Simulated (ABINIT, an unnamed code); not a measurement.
**BAs (P6_3mc): one start, several treatments of the self-energy**

Aim: compare treatments of exchange, screening and correlation for the gap of BAs (P6_3mc).

Method: LDA and many-body steps on it, plane waves, in ABINIT 10.8.3.

Most raw output is cut from this account.

**1. The starting structure**

The structure is hexagonal, space group P6_3mc (No. 186). Conventional cell: a = 3.391 Å, b = 3.391 Å, c = 5.610 Å, α = 90.00°, β = 90.00°, γ = 120.00°. Nearest to B lie 4 As at 2.08 to 2.10 Å. As has 4 B at 2.08 to 2.10 Å nearest. Farther neighbours are not listed.

The cell and positions are those that the Materials Project relaxed with its own functionals (PBE, PBE+U or r2SCAN), kept fixed. This is not the form that BAs usually takes at ambient conditions.

**2. Empty states on the mesh, 3×3×2 mesh, 210 bands**

This step: ABINIT 10.8.3; DFT, LDA, plane waves, norm-conserving pseudopotentials.

The sums over transitions need many empty states on a uniform mesh; this step solves for them.

Input file run.abi:

```
acell 3*1.0 Angstrom
rprim 
  3.390934005812 -0.000000000003 0.000000000000
  -1.695467002904 2.936634991591 0.000000000000
  0.000000000000 0.000000000000 5.609546000000
ntypat 2
znucl 5 33
natom 4
typat 1 1 2 2
xred 
  0.333333333333 0.666666666667 0.374676000000
  0.666666666667 0.333333333333 0.874676000000
  0.333333333333 0.666666666667 0.000323000000
  0.666666666667 0.333333333333 0.500323000000
pp_dirpath "pseudos"
pseudos "B.upf, As.upf"
ecut 44
ngkpt 3 3 2
nshiftk 1
shiftk 0 0 0
kptopt 1
chksymbreak 0
iscf -2
irdden 1
istwfk *1
nband 210
nbdbuf 18
tolwfr 1e-09
nstep 60
prtvol 0
indata_prefix "in"
outdata_prefix "out"
tmpdata_prefix "tmp"
```

Launch:

```sh
$ OMP_NUM_THREADS=1 mpirun -n 4 abinit run.abi > log
```

The job ended after 79 s (4 MPI ranks of Arm Neoverse V2, shared host; peak memory 0.41 GiB; 5.2 min of CPU time).

This step gave:

```yaml
gap: 1.377 eV
k_of_the_valence_top: 0, 0, 0
k_of_the_conduction_bottom: 0.3333, 0.3333, 0
least_direct_gap: 2.029 eV
k_points_computed: 6
lowest_point_of_the_top_converged_band_above_the_valence_top: 104.9747 eV
```

On this mesh the gap is 1.377 eV.

The density comes from a self-consistent run that is not shown.

**3. Screening, 3×3×2 mesh, 94 bands, screening to 141.5 eV**

The RPA dielectric matrix is built and inverted for each q.

This step: RPA screening on LDA, plane waves, norm-conserving pseudopotentials.

Changes to run.abi since step 2:

```diff
@@ -22,10 +22,11 @@
 chksymbreak 0
-iscf -2
-irdden 1
 istwfk *1
-nband 210
-nbdbuf 18
-tolwfr 1e-09
-nstep 60
-prtvol 0
+occopt 1
+irdwfk 1
+optdriver 3
+nband 94
+ecuteps 5.2
+inclvkb 2
+awtr 1
+symchi 1
 indata_prefix "in"
```

Elapsed: 18 s, on 4 MPI ranks; peak memory 1 GiB; 71 s of CPU time.

This step gave:

* ε∞ with local fields, on this mesh, along the program's q direction: 14.07
* the same without local fields: 15.64
* plasma frequency: 35.83 eV
* plane waves in the screening matrix: 233

Local fields lower ε∞ by 10 %. On a Γ-centred mesh this coarse the value itself is usually too large, while a short band sum pulls it down.

**4. G0W0, Godby-Needs plasmon pole**

The self-energy is evaluated for the states that the input lists, and the levels follow from it, in one-shot runs by the linearised quasiparticle equation.

This step: G0W0 on LDA, plane waves, norm-conserving pseudopotentials.

Changes to run.abi since step 3:

```diff
@@ -25,8 +25,17 @@
 irdwfk 1
-optdriver 3
+optdriver 4
 nband 94
+gwcalctyp 0
+ecutsigx 44
+symsigma 1
+nkptgw 2
+kptgw 
+  0.0000000000 0.0000000000 0.0000000000
+  0.3333333333 0.3333333333 0.0000000000
+bdgw 
+  25 29
+  24 29
 ecuteps 5.2
-inclvkb 2
-awtr 1
-symchi 1
+irdscr 1
+ppmodel 1
 indata_prefix "in"
```

It took 6.9 s on 4 MPI ranks; peak memory 0.76 GiB.

Numbers from this step:

- G0W0 gap on the points computed: 1.822 eV
- starting gap on the mesh: 1.377 eV
- k of the valence top: 0, 0, 0
- k of the conduction bottom: 0.3333, 0.3333, 0
- Z at the valence top: 0.806
- Z at the conduction bottom: 0.824
- least direct G0W0 gap on the computed points: 2.708 eV

The gap on the mesh goes from 1.38 eV to 1.82 eV, a correction of +0.44 eV.

**5. G0W0, von der Linden-Horsch plasmon pole**

Changes to run.abi since step 4:

```diff
@@ -39,3 +39,3 @@
 irdscr 1
-ppmodel 1
+ppmodel 3
 indata_prefix "in"
```

Wall time 4.5 s (4 MPI ranks); peak memory 0.67 GiB; 18 s of CPU time.

This step gave:

| Quantity | Value |
| --- | --- |
| G0W0 gap on the points computed | 1.830 eV |
| starting gap on the mesh | 1.377 eV |
| k of the valence top | 0, 0, 0 |
| k of the conduction bottom | 0.3333, 0.3333, 0 |
| Z at the valence top | 0.868 |
| Z at the conduction bottom | 0.886 |
| least direct G0W0 gap on the computed points | 2.840 eV |

Against G0W0 in ABINIT (3×3×2 mesh, 94 bands, screening to 141.5 eV, Godby-Needs plasmon pole), the gap moves by +0.008 eV.

**6. G0W0, Hybertsen-Louie plasmon pole**

Changes to run.abi since step 5:

```diff
@@ -39,3 +39,3 @@
 irdscr 1
-ppmodel 3
+ppmodel 2
 indata_prefix "in"
```

Wall time 6.8 s (4 MPI ranks); peak memory 0.74 GiB; 27 s of CPU time.

This step gave:

```yaml
g0w0_gap_on_the_points_computed: 1.806 eV
starting_gap_on_the_mesh: 1.377 eV
k_of_the_valence_top: 0, 0, 0
k_of_the_conduction_bottom: 0.3333, 0.3333, 0
least_direct_g0w0_gap_on_the_computed_points: 2.721 eV
```

Against G0W0 in ABINIT (3×3×2 mesh, 94 bands, screening to 141.5 eV, Godby-Needs plasmon pole), the gap moves by −0.016 eV.

**7. One-shot Hartree-Fock**

This step: one-shot Hartree-Fock on LDA, plane waves, norm-conserving pseudopotentials.

Changes to run.abi since step 6:

```diff
@@ -26,4 +26,4 @@
 optdriver 4
-nband 94
-gwcalctyp 0
+nband 30
+gwcalctyp 5
 ecutsigx 44
@@ -37,5 +37,4 @@
   24 29
-ecuteps 5.2
-irdscr 1
-ppmodel 2
+ixc_sigma 40
+fftgw 31
 indata_prefix "in"
```

Wall time 2.6 s (4 MPI ranks); peak memory 0.16 GiB.

Numbers from this step:

```yaml
quasiparticle_gap_on_the_points_computed: 7.301 eV
starting_gap_on_the_mesh: 1.377 eV
k_of_the_valence_top: 0, 0, 0
k_of_the_conduction_bottom: 0.3333, 0.3333, 0
least_direct_quasiparticle_gap_on_the_computed_points: 8.776 eV
```

Against G0W0 in ABINIT (3×3×2 mesh, 94 bands, screening to 141.5 eV, Godby-Needs plasmon pole), the gap moves by +5.479 eV.

**8. The runs together**

Times are wall times on 4 MPI ranks of Arm Neoverse V2, shared host, good to a factor of about two. A run's time includes the screening step that it read.

| run | mesh | bands | screening cutoff (eV) | DFT gap (eV) | gap on the mesh (eV) | direct (eV) | ε∞ used | time |
| --- | --- | --- | --- | --- | --- | --- | --- | --- |
| G0W0, Godby-Needs plasmon pole | 3×3×2 | 94 | 141.5 | 1.377 | 1.822 | 2.708 | 14.07 | 25 s |
| G0W0, von der Linden-Horsch plasmon pole | 3×3×2 | 94 | 141.5 | 1.377 | 1.830 | 2.840 | 14.07 | 22 s |
| G0W0, Hybertsen-Louie plasmon pole | 3×3×2 | 94 | 141.5 | 1.377 | 1.806 | 2.721 | 14.07 | 25 s |
| one-shot Hartree-Fock | 3×3×2 | - | - | 1.377 | 7.301 | 8.776 | - | 2.6 s |

**9. Results**

- G0W0, Godby-Needs plasmon pole: 1.822 eV
- G0W0, von der Linden-Horsch plasmon pole: 1.830 eV
- G0W0, Hybertsen-Louie plasmon pole: 1.806 eV
- one-shot Hartree-Fock: 7.301 eV
- known limits: not at the basis limit; no spin-orbit coupling; coarse k mesh

**Reading.** G0W0, von der Linden-Horsch plasmon pole: +0.008 eV against G0W0, Godby-Needs plasmon pole. G0W0, Hybertsen-Louie plasmon pole: −0.016 eV against G0W0, Godby-Needs plasmon pole. One-shot Hartree-Fock: +5.479 eV against G0W0, Godby-Needs plasmon pole. Bare exchange alone opens the gap to 7.30 eV; against G0W0, correlation takes back 5.48 eV. Bands and cutoff are finite, so the gap is not at the basis limit. The miss can reach some tenths of an eV and take either sign; the mesh is an error of its own. In the G0W0 runs levels were corrected at 2 k points alone, so a gap called «on the mesh» is the least over those, and an edge elsewhere would be missed. A denser mesh or path gives a starting gap of 1.10 eV: the GW mesh misses a band edge, so its gaps are not the fundamental one. The 3×3×2 mesh is coarse for this cell, which bears on the long-range parts of exchange and screening. The many-body steps are scalar-relativistic: spin-orbit coupling is not in them.

[Paths, hosts, dates, memory and timing lines, banners, echoed tables and standing remarks are left out of the program output.]

[Logs are printed without paths, hosts, clocks, repeated set-up lines and the standing remarks that a program may print on its own settings, such as how far it seeks lower states.]

[Runs of the session that timed out or met a known fault of the program may be left out.]

[Hosts, paths, dates, database ids (printed as entryN), source tags and the programs' standing remarks are cut or masked in the printed files.]

[G0W0 gaps are taken among the corrected bands and points alone; a level outside them can change the order at an edge.]

[Where the unnamed code stands beside ABINIT at settings called matched, ABINIT's density can come from a denser mesh and the files from another edition; pairs whose starting gaps differed by over 0.03 eV were left out, so agreement reads better than it is.]
